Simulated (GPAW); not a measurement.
# O K ELNES/XANES of LiTiO2 (R3m) from DFT, part 2 of 4

What does one-electron theory with a core hole give for the O K edge of LiTiO2 (R3m)?

GPAW 26.7.0; X-ray absorption from dipole matrix elements to empty bands, plane-wave PAW LDA.

So far. Step 4 (Spectrum without a core hole, O atom 3): Main maxima below 24 eV (height): 0.8 eV (1.19), 3.3 eV (2.54), 5.7 eV (1.71), 10.2 eV (1.77), 12.0 eV (1.74) and 23.5 eV (0.53). 

### Step 5. Reference energy of the supercell

Level of this step: plane-wave PAW DFT, LDA, self-consistent field (GPAW).

The photon energy needs a difference of total energies, so the cell and mesh of the coming hole run are first run without a hole.

scf.py

```python
import numpy as np
from ase import Atoms
from ase.parallel import parprint, paropen
from gpaw import GPAW, PW, FermiDirac, Mixer, MixerDif, setup_paths
from gpaw.test import gen
setup_paths.insert(0, '.')
gen('O', name='nch1s', xcname='LDA', corehole=(1, 0, 0), write_xml=True)
from gpaw.mpi import world
world.barrier()

atoms = Atoms('Ti7O14Li7',
    cell=[[4.37613844, -0.84218824, -5.22609084],
     [-2.91742563, -3.36875294, -5.22609084],
     [-1.45871281, 4.21094118, -5.22609084]],
    scaled_positions=[[0.998744, 0.998744, 0.998744],
     [0.14160114, 0.57017257, 0.28445829],
     [0.57017257, 0.28445829, 0.14160114],
     [0.28445829, 0.14160114, 0.57017257],
     [0.71302971, 0.85588686, 0.42731543],
     [0.42731543, 0.71302971, 0.85588686],
     [0.85588686, 0.42731543, 0.71302971],
     [0.588551, 0.588551, 0.588551],
     [0.73140814, 0.15997957, 0.87426529],
     [0.15997957, 0.87426529, 0.73140814],
     [0.87426529, 0.73140814, 0.15997957],
     [0.30283671, 0.44569386, 0.01712243],
     [0.01712243, 0.30283671, 0.44569386],
     [0.44569386, 0.01712243, 0.30283671],
     [0.407353, 0.407353, 0.407353],
     [0.55021014, 0.97878157, 0.69306729],
     [0.97878157, 0.69306729, 0.55021014],
     [0.69306729, 0.55021014, 0.97878157],
     [0.12163871, 0.26449586, 0.83592443],
     [0.83592443, 0.12163871, 0.26449586],
     [0.26449586, 0.83592443, 0.12163871],
     [0.172018, 0.172018, 0.172018],
     [0.31487514, 0.74344657, 0.45773229],
     [0.74344657, 0.45773229, 0.31487514],
     [0.45773229, 0.31487514, 0.74344657],
     [0.88630371, 0.02916086, 0.60058943],
     [0.60058943, 0.88630371, 0.02916086],
     [0.02916086, 0.60058943, 0.88630371]],
    pbc=True)
atoms.calc = calc = GPAW(legacy_gpaw=True, mode=PW(500), xc='LDA', setups={7: 'nch1s'},
    kpts={'size': (3, 3, 3), 'gamma': True}, occupations=FermiDirac(0.1),
    charge=0, mixer=Mixer(0.1, 5, 50), maxiter=150,
    convergence={'density': 0.0001}, txt='scf.txt')
energy = atoms.get_potential_energy() + calc.get_reference_energy()
ef = calc.get_fermi_level()
out = dict(energy=energy, fermi=ef, forces=atoms.get_forces().tolist())
parprint(f'all-electron energy {energy:.4f} eV, Fermi level {ef:.4f} eV')
ev = np.array([[calc.get_eigenvalues(k, s) for k in range(len(calc.get_ibz_k_points()))] for s in range(calc.get_number_of_spins())])
out['homo'], out['lumo'], out['counts'] = ev[ev < ef].max(), ev[ev > ef].min(), sorted(set((ev < ef).sum((0, 2)).tolist()))
out['filled'] = (ev[:, 0] < ef).sum(1).tolist()
import json
with paropen('out.json', 'w') as f:
    json.dump(out, f)
```

On the command line:

```sh
$ OMP_NUM_THREADS=1 mpirun -n 4 gpaw python scf.py
```

Numbers of over 12 decimals in the logs are rounded to 6 here.

The log of the run:

```text
Input parameters:
  convergence: {density: 0.0001}
  kpts: {gamma: True,
         size: (3, 3, 3)}
  maxiter: 150
  mixer: {backend: pulay,
          beta: 0.1,
          method: separate,
          nmaxold: 5,
          weight: 50}
  mode: {ecut: 500.0,
         name: pw}
  occupations: {fixmagmom: False,
                name: fermi-dirac,
                width: 0.1}
  setups: {7: nch1s}

Initialize ...

[...]
2s(2) :    -0.872866     1.079797
*s    :     0.127134
2p(4) :    -0.337925     0.876472
*p    :     0.662075
*d    :     0.000000
--------------------------------

Diagonalizing with gridspacing h=0.050

state   all-electron     PAW
-------------------------------
2s:      -0.872866    -0.873954
2p:      -0.337925    -0.341740
*d:                    0.050276
*f:                    0.077289
-------------------------------
all-electron energy -192223.8418 eV, Fermi level 7.5618 eV
[key lines of the parts left out:]
Converged after 19 iterations.
Dipole moment: (0.000000, 0.000003, -0.727452) |e|*Ang
Free energy:   -218.466843
Fermi level: 7.56179
```

The job ended after 2 min (4 MPI ranks of Arm Neoverse V2, shared host; peak memory 0.47 GiB; 8 min of CPU time).

Reference energy: -192223.842 eV with the cores included.

### Step 6. Spectrum with XCH, O atom 2

The holes are 6.9 Å apart. In GPAW the data set carries the hole's charge, so charge=0 means a charged cell and charge=-1 a neutral one. The excited electron is kept in the cell, where it fills the lowest empty states and screens the hole. After the field has converged, empty bands are computed with the density fixed and the dipole matrix elements are summed.

xas.py

```python
import numpy as np
from ase import Atoms
from ase.parallel import parprint, paropen
from gpaw import GPAW, PW, FermiDirac, Mixer, MixerDif, setup_paths
from gpaw.test import gen
setup_paths.insert(0, '.')
gen('O', name='fch1s', xcname='LDA', corehole=(1, 0, 1), write_xml=True)
from gpaw.mpi import world
world.barrier()

atoms = Atoms('Ti7O14Li7',
    cell=[[4.37613844, -0.84218824, -5.22609084],
     [-2.91742563, -3.36875294, -5.22609084],
     [-1.45871281, 4.21094118, -5.22609084]],
    scaled_positions=[[0.998744, 0.998744, 0.998744],
     [0.14160114, 0.57017257, 0.28445829],
     [0.57017257, 0.28445829, 0.14160114],
     [0.28445829, 0.14160114, 0.57017257],
     [0.71302971, 0.85588686, 0.42731543],
     [0.42731543, 0.71302971, 0.85588686],
     [0.85588686, 0.42731543, 0.71302971],
     [0.588551, 0.588551, 0.588551],
     [0.73140814, 0.15997957, 0.87426529],
     [0.15997957, 0.87426529, 0.73140814],
     [0.87426529, 0.73140814, 0.15997957],
     [0.30283671, 0.44569386, 0.01712243],
     [0.01712243, 0.30283671, 0.44569386],
     [0.44569386, 0.01712243, 0.30283671],
     [0.407353, 0.407353, 0.407353],
     [0.55021014, 0.97878157, 0.69306729],
     [0.97878157, 0.69306729, 0.55021014],
     [0.69306729, 0.55021014, 0.97878157],
     [0.12163871, 0.26449586, 0.83592443],
     [0.83592443, 0.12163871, 0.26449586],
     [0.26449586, 0.83592443, 0.12163871],
     [0.172018, 0.172018, 0.172018],
     [0.31487514, 0.74344657, 0.45773229],
     [0.74344657, 0.45773229, 0.31487514],
     [0.45773229, 0.31487514, 0.74344657],
     [0.88630371, 0.02916086, 0.60058943],
     [0.60058943, 0.88630371, 0.02916086],
     [0.02916086, 0.60058943, 0.88630371]],
    pbc=True)
atoms.calc = calc = GPAW(legacy_gpaw=True, mode=PW(500), xc='LDA', setups={7: 'fch1s'},
    kpts={'size': (3, 3, 3), 'gamma': True}, occupations=FermiDirac(0.1),
    charge=-1, mixer=Mixer(0.1, 5, 50), maxiter=150,
    convergence={'density': 0.0001}, txt='scf.txt')
energy = atoms.get_potential_energy() + calc.get_reference_energy()
ef = calc.get_fermi_level()
out = dict(energy=energy, fermi=ef, forces=atoms.get_forces().tolist())
parprint(f'all-electron energy {energy:.4f} eV, Fermi level {ef:.4f} eV')
ev = np.array([[calc.get_eigenvalues(k, s) for k in range(len(calc.get_ibz_k_points()))] for s in range(calc.get_number_of_spins())])
out['homo'], out['lumo'], out['counts'] = ev[ev < ef].max(), ev[ev > ef].min(), sorted(set((ev < ef).sum((0, 2)).tolist()))
out['filled'] = (ev[:, 0] < ef).sum(1).tolist()

from ase.units import Ha
from gpaw.xas import dipole_matrix_elements
nb = int(calc.get_number_of_electrons() / 2) + 198
top, nb = nb, nb + 8 + nb // 12
nscf = calc.fixed_density(kpts={'size': (4, 4, 4), 'gamma': True}, nbands=nb,
    convergence={'bands': top, 'eigenstates': 1e-5}, maxiter=60, txt='nscf.txt')
cell = atoms.cell.array
ops = [cell.T @ U.T @ np.linalg.inv(cell.T) for U in nscf.wfs.kd.symmetry.op_scc]
E = np.arange(-6, 34, 0.1)
fwhm = np.interp(E, [4, 25], [0.9, 3.5])
Y, X, zero, highest = 0, 0, 1e9, 1e9
for spin in range(nscf.get_number_of_spins()):
    wfs = nscf.wfs
    A = dipole_matrix_elements(wfs.setups[7])
    eps = np.zeros((wfs.kd.nibzkpts, nb))
    d = np.zeros((3, A.shape[1], wfs.kd.nibzkpts, nb), complex)
    for kpt in wfs.kpt_u:
        if kpt.s == spin and 7 in kpt.P_ani:
            eps[kpt.k] = kpt.eps_n * Ha
            d[:, :, kpt.k] = (kpt.weight * wfs.nspins / 2) ** 0.5 * np.inner(A, kpt.P_ani[7])
    world.sum(eps)
    world.sum(d)
    T = np.einsum('amkn,bmkn->abkn', d, d.conj()).real
    T = sum(np.einsum('ai,ijkn,bj->abkn', R, T, R) for R in ops) / len(ops)
    empty = eps > ef
    zero, highest = min(zero, eps[empty].min()), min(highest, eps[:, top - 1].min())
    lines = [(eps, T, empty)] if spin == 0 else lines + [(eps, T, empty)]
for eps, T, empty in lines:
    f = np.einsum('aakn->akn', T).reshape(3, -1)
    x = eps.ravel() - zero
    w = np.interp(x, E, fwhm) / 2.35482
    g = np.exp(-0.5 * ((E[:, None] - x) / w) ** 2) / (w * (2 * np.pi) ** 0.5)
    Y = Y + (f * empty.ravel()) @ g.T
    X = X + (f * ~empty.ravel()) @ g.T
out.update(E=E.round(2).tolist(), xas=Y.tolist(), xes=X.tolist(), zero=zero, valid=highest - zero, nk=len(eps), nb=nb)
for i in range(0, len(E), 10):
    parprint(f'{E[i]:7.2f}', *(f'{v:10.3e}' for v in Y[:, i]))
import json
with paropen('out.json', 'w') as f:
    json.dump(out, f)
```

On the command line:

```sh
$ OMP_NUM_THREADS=1 mpirun -n 4 gpaw python xas.py
```

The log of the run:

```text
Input parameters:
  charge: -1
  convergence: {density: 0.0001}
  kpts: {gamma: True,
         size: (3, 3, 3)}
  maxiter: 150
  mixer: {backend: pulay,
          beta: 0.1,
          method: separate,
          nmaxold: 5,
          weight: 50}
  mode: {ecut: 500.0,
         name: pw}
  occupations: {fixmagmom: False,
                name: fermi-dirac,
                width: 0.1}
  setups: {7: fch1s}

Initialize ...

[... PAW data sets ...]

Reference energy: -191454.951216  # eV

Spin-paired calculation

[... convergence settings ...]
Symmetries present (total): 1
  [... symmetry matrices ...]

27 k-points: 3 x 3 x 3 Monkhorst-Pack grid
14 k-points in the irreducible part of the Brillouin zone
       k-points in crystal coordinates                weights
   0:     0.00000000    0.00000000    0.00000000          1/27
   1:     0.00000000    0.00000000    0.33333333          2/27
   2:     0.00000000    0.33333333   -0.33333333          2/27
   3:     0.00000000    0.33333333    0.00000000          2/27
   4:     0.00000000    0.33333333    0.33333333          2/27
   5:     0.33333333   -0.33333333   -0.33333333          2/27
   6:     0.33333333   -0.33333333    0.00000000          2/27
   7:     0.33333333   -0.33333333    0.33333333          2/27
   8:     0.33333333    0.00000000   -0.33333333          2/27
   9:     0.33333333    0.00000000    0.00000000          2/27
          ...
  13:     0.33333333    0.33333333    0.33333333          2/27

Wave functions: Plane wave expansion
  Cutoff energy: 500.000 eV
  Number of coefficients (min, max): 6811, 6864
  Pulay-stress correction: 0.000000 eV/Ang^3 (de/decut=0.000000)
  Using FFTW library
  Wavefunction extrapolation:
    Improved wavefunction reuse through dual PAW basis

Occupation numbers: Fermi-Dirac:
  width: 0.1000  # eV

Eigensolver
   Davidson(niter=2)

Densities:
  Coarse grid: 36*36*36 grid
  Fine grid: 72*72*72 grid
  Total Charge: 0.000000

Density mixing:
  Method: separate
  Backend: pulay
  Linear mixing parameter: 0.1
  old densities: 5
  Width of damping distribution: 1.1
  Damping of long wavelength oscillations: 50

[... Hamiltonian set-up ...]
Number of atoms: 28
Number of atomic orbitals: 175
Number of bands in calculation: 110
Number of valence electrons: 176
Bands to converge: occupied

... initialized

Initializing position-dependent things.

Density initialized from atomic densities
Creating initial wave functions:
  110 bands from LCAO basis set

                Li
             O      O
                 Ti
              OO
            Ti     Ti
                O      O
          LO     Li     Li
            Li     LiO
         O      O
             TLi    Ti
                 OO
               Ti
            O      O

                Ti

Atomic positions and initial magnetic moments

Positions:
   0 Ti     0.000000   -0.000000  -15.658581    ( 0.0000,  0.0000,  0.0000)
   1 Ti    -1.458713   -0.842188   -5.206399    ( 0.0000,  0.0000,  0.0000)
   2 Ti     1.458713   -0.842188   -5.206399    ( 0.0000,  0.0000,  0.0000)
   3 Ti     0.000000    1.684376   -5.206399    ( 0.0000,  0.0000,  0.0000)
   4 Ti    -0.000000   -1.684376  -10.432490    ( 0.0000,  0.0000,  0.0000)
   5 Ti    -1.458713    0.842188  -10.432490    ( 0.0000,  0.0000,  0.0000)
   6 Ti     1.458713    0.842188  -10.432490    ( 0.0000,  0.0000,  0.0000)
[...]
25 Li     2.917426    1.684376   -7.923036    ( 0.0000,  0.0000,  0.0000)
  26 Li     0.000000   -3.368753   -7.923036    ( 0.0000,  0.0000,  0.0000)
  27 Li    -2.917426    1.684376   -7.923036    ( 0.0000,  0.0000,  0.0000)

Unit cell:
           periodic     x           y           z      points  spacing
  1. axis:    yes    4.376138   -0.842188   -5.226091    36     0.1708
  2. axis:    yes   -2.917426   -3.368753   -5.226091    36     0.1708
  3. axis:    yes   -1.458713    4.210941   -5.226091    36     0.1708

  Lengths:   6.868180   6.868180   6.868180
  Angles:   68.377844  68.377844  68.377844

Effective grid spacing dv^(1/3) = 0.1795

iter:   1  -258.445177
iter:   2  -242.666757   -0.48  -0.99
iter:   3  -235.673764   -0.33  -1.13
iter:   4  -234.379696   -0.58  -1.31
iter:   5  -234.298944   -1.22  -1.44
iter:   6  -235.223788   -0.94  -1.49
iter:   7  -234.167651   -1.76  -1.60
iter:   8  -233.933137   -1.91  -1.85
iter:   9  -233.894619   -1.64  -1.99
iter:  10  -233.869753c  -2.35  -2.23
iter:  11  -233.837290c  -2.84  -2.52
iter:  12  -233.836390c  -3.33  -2.78
iter:  13  -233.837717c  -3.69  -2.88
iter:  14  -233.835677c  -4.14  -3.01
iter:  15  -233.835417c  -4.34  -3.20
iter:  16  -233.835175c  -4.60  -3.31
iter:  17  -233.835315c  -5.12  -3.39
iter:  18  -233.835449c  -5.20  -3.49
iter:  19  -233.835337c  -5.61  -3.69
iter:  20  -233.835322c  -5.76  -3.85
iter:  21  -233.835324c  -6.29  -4.09c
iter:  22  -233.835355c  -6.63  -4.24c
iter:  23  -233.835330c  -7.04  -4.35c
iter:  24  -233.835325c  -7.00  -4.51c
iter:  25  -233.835326c  -7.25  -4.69c
iter:  26  -233.835322c  -7.76c -4.95c

Converged after 26 iterations.

Dipole moment: (0.000009, 0.000006, -0.708108) |e|*Ang

Energy contributions relative to reference atoms: (reference = -191454.951216)

Kinetic:       +174.855806
Potential:     -190.371212
External:        +0.000000
XC:            -218.138935
Entropy (-ST):   -0.480338
Local:           +0.059188
SIC:             +0.000000
--------------------------
Free energy:   -234.075491
Extrapolated:  -233.835322

Showing only first 2 kpts
 Kpt  Band  Eigenvalues  Occupancy
  0    86      7.60119    1.56368
  0    87      7.68401    1.22045
  0    88      7.68403    1.22037
  0    89      7.70572    1.11505

  1    86      7.65485    1.35394
  1    87      7.72833    1.00253
  1    88      7.79804    0.66716
[...]
Fermi level: 7.72883

No gap
No difference between direct/indirect transitions

Forces in eV/Ang:
  0 Ti   -0.00002    0.00003   -0.08884
  1 Ti    0.02844   -0.12131    0.01521
  2 Ti    0.09079    0.08530    0.01525
  3 Ti   -0.11919    0.03602    0.01523
  4 Ti   -0.02070   -1.24091   -1.14981
  5 Ti   -1.06442    0.63838   -1.14986
  6 Ti    1.08506    0.60260   -1.14982
[...]
25 Li    0.05285    0.02661   -0.00373
 26 Li   -0.00338   -0.05908   -0.00373
 27 Li   -0.04947    0.03245   -0.00375
Scalar-relativistic atomic LDA calculation for O (Oxygen, Z=8)
Core hole in 1s state (1s occupation: 1.0)
300 radial gridpoints.
|------------------------------------------------|
|------------------------------------------------|
[... the atom generator's iteration count ...]

Energy contributions:
-------------------------
Kinetic:      +54.046737
XC:            -5.876031
Potential:   -102.458324
-------------------------
Total:        -54.287618

state      eigenvalue         ekin         rmax
-----------------------------------------------
1s^1.0 :   -21.731873    30.611423        0.127
2s^2.0 :    -1.594915     4.066245        0.801
2p^4.0 :    -1.067100     3.825706        0.682
-----------------------------------------------
(units: Bohr and Hartree)

Generating PAW setup
Kinetic energy of the core from tauc = 30.636371
Cutoffs:
rc(s)=1.300
rc(p)=1.130
rc(d)=1.170
rc(vbar)=1.300
rc(comp)=1.260
rc(nct)=1.300

Kinetic energy of the core states: 30.611423
Charge: 1.0
Core electrons: 1.0
Valence electrons: 6.0
Pseudo-core charge: 0.000198
Shape function alpha=6.299
Pseudo-electron charge 5.280306
state    eigenvalue         norm
--------------------------------
2s(2) :    -1.594915     1.065643
*s    :    -0.594915
2p(4) :    -1.067100     0.787205
*p    :    -0.067100
*d    :     0.000000
--------------------------------

Diagonalizing with gridspacing h=0.050

state   all-electron     PAW
-------------------------------
2s:      -1.594915    -1.596334
2p:      -1.067100    -1.073375
*d:                   -0.060686
*f:                   -0.013559
-------------------------------
all-electron energy -191688.7865 eV, Fermi level 7.7288 eV
[...]
31.00  1.266e-04  1.266e-04  8.130e-05
  32.00  1.126e-04  1.126e-04  8.197e-05
  33.00  8.658e-05  8.658e-05  8.050e-05
```

Elapsed: 12 min, on 4 MPI ranks; peak memory 1 GiB; 48 min of CPU time.

The O K spectrum, O atom 2, excited-electron core hole (neutral cell) (energy from the lowest empty level; intensity scaled to a mean of 1 over the first 20 eV; polarised curves are means over the symmetry-equivalent atoms):

```csv
E (eV),isotropic,ε ⊥ c,ε ∥ c
-2.0,0.00,0.00,0.00
-1.5,0.00,0.00,0.00
-1.0,0.01,0.01,0.01
-0.5,0.13,0.14,0.12
0.0,0.63,0.62,0.64
0.5,1.08,1.01,1.22
1.0,1.15,1.17,1.12
1.5,1.08,1.29,0.65
2.0,0.94,1.17,0.48
2.5,1.47,1.71,0.99
3.0,1.98,2.22,1.50
3.5,1.15,1.11,1.24
4.0,0.58,0.43,0.87
4.5,0.92,0.78,1.22
5.0,1.56,1.47,1.74
5.5,1.40,1.36,1.49
6.0,0.78,0.75,0.85
6.5,0.68,0.70,0.64
7.0,1.06,1.16,0.85
7.5,1.43,1.59,1.12
8.0,1.46,1.54,1.31
8.5,1.33,1.22,1.53
9.0,1.34,1.15,1.71
9.5,1.46,1.34,1.71
10.0,1.64,1.57,1.79
10.5,1.88,1.77,2.10
11.0,2.02,1.89,2.27
11.5,1.90,1.87,1.97
12.0,1.63,1.73,1.45
12.5,1.35,1.49,1.05
13.0,1.04,1.14,0.83
13.5,0.72,0.75,0.68
14.0,0.47,0.43,0.55
14.5,0.31,0.25,0.44
15.0,0.23,0.17,0.34
15.5,0.20,0.16,0.28
16.0,0.22,0.20,0.25
16.5,0.28,0.29,0.25
17.0,0.36,0.39,0.29
17.5,0.43,0.48,0.34
18.0,0.47,0.52,0.37
18.5,0.47,0.51,0.38
19.0,0.45,0.48,0.37
19.5,0.42,0.46,0.35
20.0,0.42,0.47,0.33
20.5,0.44,0.49,0.33
21.0,0.47,0.53,0.36
21.5,0.51,0.56,0.40
22.0,0.54,0.58,0.47
22.5,0.57,0.58,0.55
23.0,0.59,0.57,0.63
23.5,0.60,0.54,0.70
24.0,0.60,0.51,0.76
24.5,0.60,0.49,0.82
25.0,0.60,0.47,0.86
25.5,0.61,0.47,0.89
26.0,0.63,0.49,0.90
26.5,0.66,0.54,0.90
27.0,0.72,0.63,0.90
27.5,0.82,0.77,0.92
28.0,0.96,0.97,0.95
28.5,1.14,1.20,1.01
29.0,1.33,1.45,1.08
29.5,1.51,1.69,1.15
30.0,1.66,1.88,1.21
30.5,1.74,1.98,1.26
31.0,1.76,2.00,1.28
31.5,1.71,1.92,1.29
32.0,1.62,1.78,1.29
```

Main maxima below 24 eV (height): 0.9 eV (1.16), 2.9 eV (2.00), 5.2 eV (1.62), 7.8 eV (1.49), 11.0 eV (2.02) and 18.2 eV (0.47). 

The total-energy difference is 535.05 eV. One term is added: -8.83 eV, since the hole is spin-paired here and a spin-polarised one costs that much less in the free atom (computed apart). The photon energy is then 526.22 eV. The functional leaves an error in such absolute values: in the free atom LDA prices this hole 4.1 eV below PBE (computed apart), and PBE is itself good to a few eV.

[end of part 2 of 4]

[Banner, clock and machine lines of the logs are left out without a mark of their own.]

[Logs are printed without paths, hosts, clocks, repeated set-up lines and the standing remarks that a program may print on its own settings, such as how far it seeks lower states.]

[Hosts, paths, dates, database ids (printed as entryN), source tags and the programs' standing remarks are cut or masked in the printed files.]

[Lists of maxima count a maximum above −3 eV only where it reaches 4 % of the highest in the window and stands out from its surroundings by 2 % of it (1.5 % where it reaches 55 %); shoulders and weaker maxima are passed over, and of the rest the first, up to two pre-edge ones and the few strongest are named.]
